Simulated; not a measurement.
# Angle-resolved view of monolayer PrBrO, part 2 of 3

How far below the vacuum do the levels of monolayer PrBrO lie, and where along the normal do they sit? Spin–orbit coupling is left out of the bands unless a step names it.

DFT, LDA+U, plane-wave PAW, default files, scalar-relativistic (the session's first sound run).

So far, gap on the k-mesh (eV): step 2 (the crystal that the slab is cut from) 3.17.

In doubt: a part-filled 4f shell, where there is one, can sit in one of many states, so energies may not be the lowest and differences between runs may mislead; derivatives with an open 4f shell can jump between states, which bears on forces and vibrations.

### 4. Bands by layer

The main run: bands along the zone's path, the projected DOS and the planar potential.

File input.yaml:

```yaml
crystal:
  lattice:
    - [4.0739639421, 0.0, 0.0]
    - [-2.036981971, 3.5281562679, 0.0]
    - [0.0, 0.0, 21.9646593625]
  atoms:
    - { symbol: Br, position: [0.0016311939, -0.0003559245, 0.6493363366] }
    - { symbol: Pr, position: [0.6671329817, 0.3337519881, 0.5648957293], spin: 2.0 }
    - { symbol: O, position: [0.3336491411, 0.6678107918, 0.5387762493] }
    - { symbol: O, position: [0.6663501867, 0.3341609821, 0.4612231972] }
    - { symbol: Pr, position: [0.3328666281, 0.666618971, 0.4351041686], spin: 2.0 }
    - { symbol: Br, position: [-0.0016301316, -0.0019868084, 0.3506643189] }
magnetization:
  spin_polarized: true
kpoints:
  mp_grid: { grid: [6, 6, 1] }
scf:
  occupations: { method: fermi_dirac, width: 0.02 }
  n_extra_bands: 9
hamiltonian:
  xc: lda
  pseudopotentials: { kind: paw }
  hubbard: [{ species: Pr, l: f, u_eff: 6 }]
output:
  forces: true
  write_potential: true
  volumetric_format: []
  efg: { contact_densities: true }
  dos:
    projected: true
    de: 0.05
    e_range: [-30, 12]
    method: { smearing: { sigma: 0.12, scheme: gaussian } }
  eigenstates:
    kpoints:
      - [0.33333333, 0.33333333, 0.0]
      - [0.31666667, 0.31666667, 0.0]
      - [0.3, 0.3, 0.0]
      - [0.28333333, 0.28333333, 0.0]
      - [0.26666667, 0.26666667, 0.0]
      - [0.25, 0.25, 0.0]
      # [... 40 more points ...]
      - [0.36666667, 0.26666667, 0.0]
      - [0.35, 0.3, 0.0]
    e_range: [-8.0, 6.0]
    unfold:
      supercell_matrix: [[1, 0, 0], [0, 1, 0], [0, 0, 1]]
      layers: { axis: 3, edges: [0.168554, 0.42605, 0.573951, 0.575386, 0.831447] }
```

Launch:

```
$ dft run input.yaml --threads 4 --pin off --max-ram 8192MiB --backend cpu --events-out ev --progress --plain --runs-dir out
```

Elapsed: 81 s, on 4 threads of Arm Neoverse V2, shared host; peak memory 1.3 GiB; 5.1 min of CPU time.

This step gave:

| Property | Result |
| --- | --- |
| free energy | -20011.6065 eV |
| Fermi energy | 0.1494 eV |
| magnetization | 4.000 μB |
| absolute magnetization | 4.147 μB |
| site moments | -0.009266, 1.862, -0.02340, -0.02340, 1.862, -0.009266 μB |
| symmetry operations | 2 |
| gap on the k-mesh | 3.249 eV |
| share of occupied states in no projected shell | 0.0028 of the occupied states in the window |
| ionisation potential, upper face | 7.435 eV |
| upper vacuum level less the lowest empty level (Kohn–Sham affinity) | 4.219 eV |
| ionisation potential, lower face | 7.435 eV |
| gap on the path | 3.216 eV |

A(k,E), total, spin up over k along the path and E. Zero: valence-band maximum.

Ten even steps from '0' (0.0 eV⁻¹) to '9' (7.8 eV⁻¹), each cell a mean:
```
666667778888888888777666666766
111222111000000011112222222111
211000000000000000000000000112
000000000000000000000000000000
000000000000000000000000000000
000000000000000000000000000000
000000000000000000000000000000
000000000000000000000000000000
000000001112221110000000000000
111223445678887654432211111111
566666666532123567777888887665
888776654333333334555566677888
999876666778887766567789999999
777777765443334556788888888877
555566666666766666665444444455
122222334555555543322111112221
000000000000000000000111110000
000000000000000000000000000000
000000000000000000000000000000
000000000000000000000000000000
000000000000000000000000000000
000000000000000000000000000000
```
Columns: k along the path (Å⁻¹) from 0 to 2.43; rows upwards: E (eV) from -6.07 to 4.26.

A(k,E), total, spin dn over k along the path and E. Zero: valence-band maximum.

Values in eV⁻¹, 12 rows by 16 columns, each cell a mean:
```
0.7 1.1 1.1 1.0 0.9 1.0 1.0 1.0 0.9 0.9 1.1 1.1 1.1 1.2 1.0 0.7
0.6 0.2 0.1 0.1 0.1 0.1 0.1 0.1 0.1 0.1 0.1 0.1 0.1 0.1 0.3 0.6
0.1 0.1 0.1 0.1 0.1 0.1 0.1 0.1 0.1 0.1 0.1 0.1 0.1 0.1 0.1 0.1
0.1 0.1 0.1 0.1 0.1 0.1 0.1 0.1 0.1 0.1 0.1 0.1 0.1 0.1 0.1 0.1
0.2 0.2 0.2 0.2 0.3 0.4 0.5 0.5 0.4 0.3 0.2 0.2 0.2 0.2 0.2 0.2
2.8 2.8 3.1 3.8 4.0 4.8 4.9 4.9 4.4 4.0 3.9 3.5 3.4 2.9 2.7 2.8
5.1 4.9 4.4 3.6 2.8 1.8 1.5 1.6 2.4 2.9 3.5 3.8 4.2 4.6 5.1 5.1
4.2 4.3 4.3 4.1 4.0 3.8 4.0 3.9 3.8 4.2 4.3 4.5 4.4 4.4 4.2 4.1
1.2 1.2 1.3 1.6 2.2 2.5 2.4 2.5 2.4 1.9 1.4 1.3 1.2 1.2 1.2 1.2
0.1 0.1 0.1 0.1 0.1 0.1 0.1 0.1 0.1 0.1 0.1 0.1 0.2 0.1 0.1 0.1
0.0 0.0 0.0 0.0 0.1 0.1 0.1 0.1 0.1 0.1 0.0 0.1 0.1 0.1 0.0 0.0
0.0 0.0 0.0 0.0 0.0 0.0 0.0 0.0 0.0 0.0 0.0 0.0 0.0 0.0 0.0 0.0
```
Columns: k along the path (Å⁻¹) from 0 to 2.43; rows upwards: E (eV) from -6.07 to 4.26.

A(k,E), top over k along the path and E. Zero: valence-band maximum.

Ten even steps from '_' (0.01 eV⁻¹) to '@' (4.75 eV⁻¹), each cell a mean:
```
..........::::::::::::::::::::::::::::::::::................
____________________________________________________________
____________________________________________________________
____________________________________________________________
____________________________________________________________
____________________________________________________________
____________________________________________________________
____________________________________________________________
____________________............____________________________
______....::::--==**%%@@@@@@%%**++==--::::....______________
====++++**##%%%%####++==--==++######%%%%%%%%%%%%##**++======
%%%%%%%%##**++++++==----::----==++++++==++++******##%%@@%%%%
##****++++====----------==------------========++++++++++**##
------====--------::::::::::::::::----====++============----
--::::::::--::::::::::::::::::::::::::::::............::::--
__......____................................______........__
____________________________________________________________
____________________________________________________________
____________________________________________________________
____________________________________________________________
____________________________________________________________
____________________________________________________________
```
Columns: k along the path (Å⁻¹) from 0 to 2.43; rows upwards: E (eV) from -6.07 to 4.26.

A(k,E), middle over k along the path and E. Zero: valence-band maximum.

Values in eV⁻¹, 12 rows by 16 columns, each cell a mean:
```
2.9 3.4 3.7 3.4 3.2 3.3 3.4 3.4 3.3 3.3 3.4 3.5 3.6 3.7 3.3 2.9
1.3 0.7 0.3 0.2 0.2 0.2 0.2 0.2 0.2 0.2 0.2 0.2 0.3 0.3 0.8 1.3
0.1 0.1 0.1 0.1 0.1 0.1 0.1 0.1 0.1 0.1 0.1 0.1 0.1 0.1 0.1 0.1
0.1 0.1 0.1 0.1 0.1 0.1 0.1 0.1 0.1 0.1 0.1 0.1 0.1 0.1 0.1 0.1
0.2 0.2 0.2 0.3 0.5 0.6 0.7 0.6 0.5 0.4 0.3 0.2 0.2 0.2 0.2 0.2
3.3 3.1 2.9 2.8 2.5 2.3 2.3 2.3 2.4 2.7 2.9 3.0 3.1 3.1 3.2 3.3
4.5 4.4 4.0 3.4 2.6 2.4 2.4 2.4 2.4 2.8 3.7 4.1 4.5 4.5 4.5 4.6
6.2 6.3 6.3 6.2 6.0 5.4 5.1 5.3 5.8 6.4 6.6 6.6 6.4 6.4 6.3 6.1
1.8 1.8 2.2 3.1 4.0 4.7 5.1 4.9 4.3 3.4 2.3 1.8 1.6 1.6 1.6 1.7
0.1 0.1 0.2 0.2 0.2 0.2 0.2 0.2 0.2 0.2 0.2 0.2 0.3 0.2 0.2 0.1
0.1 0.1 0.1 0.1 0.1 0.1 0.1 0.1 0.1 0.1 0.1 0.1 0.1 0.1 0.1 0.1
0.0 0.0 0.0 0.0 0.0 0.0 0.0 0.0 0.0 0.0 0.0 0.0 0.0 0.0 0.0 0.0
```
Columns: k along the path (Å⁻¹) from 0 to 2.43; rows upwards: E (eV) from -6.07 to 4.26.

Peaks of A(k,E) at the labelled points: for each region the eleven nearest the zero at most, each over 6 % of that point's highest, and the highest may be left out; weight and spread sum the levels within three half widths or 0.3 eV, so near peaks share levels. Peaks of the spectral function, the first 40 of 76 rows:

```csv
point,weight on,E (eV),A (1/eV),weight near the peak,rms spread of levels (eV)
K,total,-2.67,10.88,5,0.134
K,total,-2.29,8.498,4,0.123
K,total,-1.91,13.98,6,0.12
K,total,-1.45,19.19,9,0.122
K,total,-1.25,14.63,10,0.137
K,total,-0.79,14.79,5,0.055
K,total,-0.45,5.244,3,0.132
K,total,3.27,4.289,2,0.087
K,total,3.41,4.377,2,0.087
K,total,4.19,9.285,6,0.114
K,top,-2.65,2.188,0.889,0.098
K,top,-1.89,2.607,1.085,0.125
K,top,-1.47,5.987,2.702,0.106
K,top,-1.25,5.226,3.384,0.138
K,top,-0.79,3.77,1.223,0.058
K,top,3.25,0.474,0.205,0.087
K,top,3.41,0.44,0.205,0.087
K,top,4.19,1.217,0.751,0.112
K,middle,-2.67,6.44,3.192,0.146
K,middle,-2.31,6.288,2.94,0.122
K,middle,-1.91,8.644,3.748,0.118
K,middle,-1.45,7.1,2.882,0.114
K,middle,-0.77,7.403,2.528,0.05
K,middle,-0.43,3.696,1.298,0.111
K,middle,3.27,3.295,1.57,0.087
K,middle,3.41,3.448,1.57,0.087
K,middle,4.19,6.581,4.331,0.114
Γ,total,-2.89,13.79,6,0.093
Γ,total,-2.75,11.69,8,0.163
Γ,total,-2.47,12.8,7,0.159
Γ,total,-2.01,5.762,3,0.211
Γ,total,-1.67,11.94,4,0.045
Γ,total,-1.25,5.721,2,0.068
Γ,total,-1.17,5.552,2,0.068
Γ,total,-0.29,16.9,10,0.163
Γ,total,4.19,12.17,8,0.151
Γ,top,-2.89,1.222,0.454,0.086
Γ,top,-2.49,1.57,0.792,0.153
Γ,top,-2.25,1.223,0.844,0.196
Γ,top,-2.01,1.523,0.719,0.192
```

The DOS has structure finer than the step of the table below, so its rows give means over 1 eV, whole bins alone (the curve runs from -20.0 to 4.06 eV). Peaks (eV: height): total -16.1: 9.60, -12.7: 12.6, -2.2: 14.2, -1.0: 13.8; Br 4p -1.0: 8.74; O 2p -2.2: 7.43, -0.6: 3.48; Pr 4f -1.5: 4.04; Pr 5d -12.7: 0.896, -2.2: 2.44, -1.0: 0.845, 3.8: 1.57.

* holds the states left over by the projection beside any projected weight of its own. DOS against E, zero at the valence-band maximum; means over each step; 7 of 10 lines; values in states/eV/cell:

```csv
E (eV),total,Br 4p,O 2p,Pr 4f,Pr 5d,Br 4s,Pr 6p*
-19,0.00213,1.1e-5,0,1.5e-5,1.3e-4,1.4e-5,0
-18,3.30,0.0174,0.0246,0.0175,0.224,0.0185,0
-17,0.969,0.00428,0.0172,0.00482,0.0623,0.0177,0
-16,6.10,0.0343,0.149,0.00390,0.0735,0.0973,0
-15,2.02,0.00910,0.0343,0.00605,0.0437,0.0305,0
-14,2.90,0.00870,0.0135,0.0201,0.216,0.248,0
-13,4.50,0.00335,0.00831,0.0201,0.299,2.89,0
-12,0.208,1.1e-4,2.4e-4,9.4e-4,0.0102,0.133,2.7e-5
-11,0,0,0,0,0,0,0
-10,0,0,0,0,0,0,0
-9,0,0,0,0,0,0,0
-8,0,0,0,0,0,0,0
-7,0,0,0,0,0,0,0
-6,0,0,0,0,0,0,0
-5,0,0,0,0,0,0,0
-4,0.00764,0.00144,0.00338,1.8e-4,0.00207,0,1.0e-4
-3,4.17,0.584,2.18,0.250,0.940,0.0277,0.0649
-2,10.6,2.50,3.97,2.39,1.35,0.0334,0.198
-1,10.6,5.99,2.42,1.39,0.524,0.0297,0.167
0,2.60,1.37,0.807,0.297,0.0709,8.7e-4,0.0474
1,0,0,0,0,0,0,0
2,0,0,0,0,0,0,0
3,0.222,0.0103,0.0256,0.0327,0.150,1.8e-4,0.00304
```

This run's widths, added to any smearing of the DOS itself: Gaussian 0.45 eV, Lorentzian 0.2 eV. The intensity by binding energy, zero at the valence-band maximum; values in % of the maximum within 13 eV:

```csv
binding energy (eV),21.2 eV,100 eV,900 eV,1486.7 eV,5414.7 eV
-1,1.73,1.40,1.67,1.79,0.792
0,22.3,16.1,19.8,21.7,9.69
1,96.6,61.8,88.5,99.3,45.8
2,72.4,94.6,83.8,76.8,25.4
3,34.3,28.6,21.6,22.8,9.41
4,2.10,1.97,1.77,1.83,0.779
5,0.748,0.747,0.753,0.796,0.385
6,0.410,0.426,0.480,0.533,0.304
7,0.262,0.290,0.375,0.444,0.299
8,0.183,0.227,0.348,0.441,0.343
9,0.136,0.204,0.382,0.517,0.451
10,0.105,0.222,0.513,0.730,0.693
11,0.0832,0.340,0.936,1.38,1.40
12,-,1.65,5.08,7.68,8.21
13,-,14.2,44.2,67.1,72.3
14,-,12.5,33.3,46.8,41.0
15,-,4.26,19.8,31.5,32.9
16,-,10.1,70.4,118,131
17,-,3.82,14.1,21.4,20.9
18,-,14.0,40.7,58.1,51.5
19,-,0.623,1.96,2.88,2.68
20,-,0.187,0.612,0.913,0.875
```

Maxima picked by a test of local sharpness, so broad peaks and shoulders can be missing; peaks within 0.45 eV of a curve's cut are left out. Valence peaks, by row:

```csv
photon energy (eV),binding energy (eV),height (% of the maximum within 13 eV),main shell,its share (%)
21.2,2.219,76.71,O 2p,49.34
21.2,0.8695,100,Br 4p,73.22
100,17.92,14.68,O 2s,74.22
100,16.07,10.28,Pr 5p,78.8
100,13.77,14.05,O 2s,69.76
100,12.77,19.03,Br 4s,77.83
100,1.719,100,Pr 4f,75.43
900,17.92,42.4,Pr 5p,55.35
900,16.07,71.54,Pr 5p,96.11
900,13.77,38.27,Pr 5p,44.72
900,12.77,59.67,Br 4s,75.42
900,1.619,100,Pr 4f,63.65
1487,17.92,60.48,Pr 5p,65.76
1487,16.07,120.1,Pr 5p,97
1487,13.72,54.02,Pr 5p,53.77
1487,12.77,91.16,Br 4s,76.56
1487,0.9695,100,Br 4p,75.96
5415,17.92,53.39,Pr 5p,83.06
5415,16.07,132.7,Pr 5p,97.88
5415,13.72,47.94,Pr 5p,67.56
5415,12.77,100,Br 4s,80.9
5415,0.9195,46.86,Br 4p,90.57
```

From the valence-band maximum. Planar mean, electrostatic potential against z:

```csv
z (Å),"planar mean, electrostatic potential (eV)"
0.0,7.44
0.5,7.44
1.0,7.44
1.5,7.44
2.0,7.44
2.5,7.44
3.0,7.44
3.5,7.44
4.0,7.43
4.5,7.43
5.0,7.43
5.5,7.40
6.0,7.27
6.5,6.57
7.0,2.93
7.5,-4.32
8.0,-4.55
8.5,-0.159
9.0,-4.54
9.5,-8.49
10.0,-9.79
10.5,-2.00
11.0,2.88
11.5,-2.65
12.0,-10.1
12.5,-8.26
13.0,-4.11
13.5,-0.329
14.0,-4.79
14.5,-4.04
15.0,3.42
15.5,6.67
16.0,7.28
16.5,7.41
17.0,7.43
17.5,7.43
18.0,7.43
18.5,7.44
19.0,7.44
19.5,7.44
20.0,7.44
20.5,7.44
21.0,7.44
21.5,7.44
```

The intensity has structure finer than the step of the table below, so its rows give means over 1 eV, whole bins alone (the curve runs from -20.0 to 1.46 eV). Peaks (eV: height): Br K-beta valence -1.0: 100.0; Br K-beta valence, E along x -1.0: 98.4; Br K-beta valence, E along y -1.0: 98.9; Br K-beta valence, E along z -1.0: 103; Br L3-N1 -12.7: 99.8.

Shapes are the site's partial DOS without matrix elements, which overweights lines from ligand s bands. The intensity by emission energy less the core level's binding energy, zero at the valence-band maximum; means over each step; 7 of 9 lines; values in % of the unpolarised maximum:

```csv
emission energy less the core level's binding energy (eV),Br K-beta valence,"Br K-beta valence, E along x","Br K-beta valence, E along y","Br K-beta valence, E along z",Br L3-N1,O K,"O K, E along x"
-19,0.822,0.812,0.812,0.842,1.22,0.0406,0.0338
-18,1.05,1.03,1.03,1.09,2.20,0.426,0.316
-17,1.25,1.21,1.21,1.34,3.66,0.473,0.537
-16,1.45,1.42,1.42,1.52,6.63,2.37,2.21
-15,1.48,1.47,1.46,1.50,10.2,0.713,0.629
-14,1.50,1.49,1.49,1.51,26.8,0.275,0.299
-13,1.59,1.59,1.59,1.59,79.4,0.185,0.156
-12,1.77,1.77,1.77,1.78,43.2,0.0655,0.0622
-11,2.08,2.07,2.07,2.09,10.4,0.0568,0.0569
-10,2.54,2.53,2.53,2.55,4.30,0.0681,0.0688
-9,3.21,3.20,3.19,3.23,2.35,0.0872,0.0885
-8,4.21,4.19,4.19,4.23,1.49,0.118,0.120
-7,5.78,5.76,5.76,5.82,1.04,0.172,0.176
-6,8.45,8.42,8.42,8.53,0.797,0.276,0.286
-5,13.5,13.4,13.4,13.6,0.683,0.536,0.563
-4,24.2,24.1,24.1,24.5,0.793,1.96,2.11
-3,46.4,46.1,46.1,47.0,1.54,39.5,47.0
-2,78.9,78.3,78.3,80.0,1.80,65.0,59.6
-1,97.2,96.0,96.4,99.1,1.43,41.3,42.4
0,69.8,70.8,70.7,67.9,0.602,15.9,11.8
```

Recipe: projected DOS times atomic cross section and asymmetry factor (unpolarised light, 60° from the beam), occupied states only, Fermi edge at 20 K, a Lorentzian width of 0.2 eV growing by 0 eV per eV of binding energy, and a resolution of 0.45 eV. Each atom is damped by exp[−depth/(λ cos θ)], θ = 60° from the normal, λ from the universal curve. Curves are cut 10 eV under the photon energy, above any shell that the free atom's threshold puts out of reach, or at the lower edge of the window: 11.2 eV at 21.2 eV, 20.1 eV at 100 eV, 20.1 eV at 900 eV, 20.1 eV at 1486.7 eV and 20.1 eV at 5414.7 eV. A star in tables and legends marks shells that hold the states left over by the projection (0.3 % of the filled ones), a stand-in for orbitals that the files don't project on. Matrix elements of the solid and inelastic losses aren't modelled, nor non-dipole terms, which matter above 3 keV.

Share of each shell in the spectrum's area (%), by photon energy:

```csv
shell,21.2 eV,100 eV,900 eV,1486.7 eV,5414.7 eV
Br 4s,0.0,5.0,9.1,10.9,16.2
Br 4p,54.0,5.9,21.2,22.1,15.6
Pr 5p,0.0,6.2,31.9,42.0,59.9
Pr 5d,10.2,0.4,4.5,4.6,2.5
Pr 4f,2.8,43.1,21.7,11.4,1.3
O 2s,0.0,9.7,8.8,7.3,3.9
O 2p,33.0,29.6,2.6,1.3,0.2
```

Cross sections used, in Mb an electron:

```csv
shell,21.2 eV,100 eV,900 eV,1486.7 eV,5414.7 eV
Br 4s,-,0.072,0.0031,0.0013,9.5e-5
Br 4p,3.2,0.032,0.0024,8.7e-4,3.2e-5
Pr 5p,-,0.050,0.0036,0.0016,1.1e-4
Pr 5d,2.7,0.0097,0.0016,5.3e-4,1.4e-5
Pr 4f,0.48,0.89,0.0066,0.0012,6.7e-6
O 2s,-,0.26,0.0034,9.4e-4,2.4e-5
O 2p,2.7,0.29,3.7e-4,6.3e-5,4.6e-7
```

Regions along c: top from 12.6 to 18.3 Å, middle from 9.4 to 12.6 Å. The top region's edge passes close to a layer, so the weights are only a guide.

The largest force component on a free atom is 0.089 eV/Å. The relaxation held a dispersion term that this run leaves out, so the two needn't agree; the term doesn't enter the levels.

(Continued in part 3 of 3.)

[Logs are printed without paths, hosts, clocks, repeated set-up lines and the standing remarks that a program may print on its own settings, such as how far it seeks lower states.]

[Hosts, paths, dates, database ids (printed as entryN), source tags and the programs' standing remarks are cut or masked in the printed files.]

[Maps of the electrostatic potential energy from the program leave out the sawtooth potential of an applied field or a dipole correction, so their vacuum need not be flat; work functions include it.]
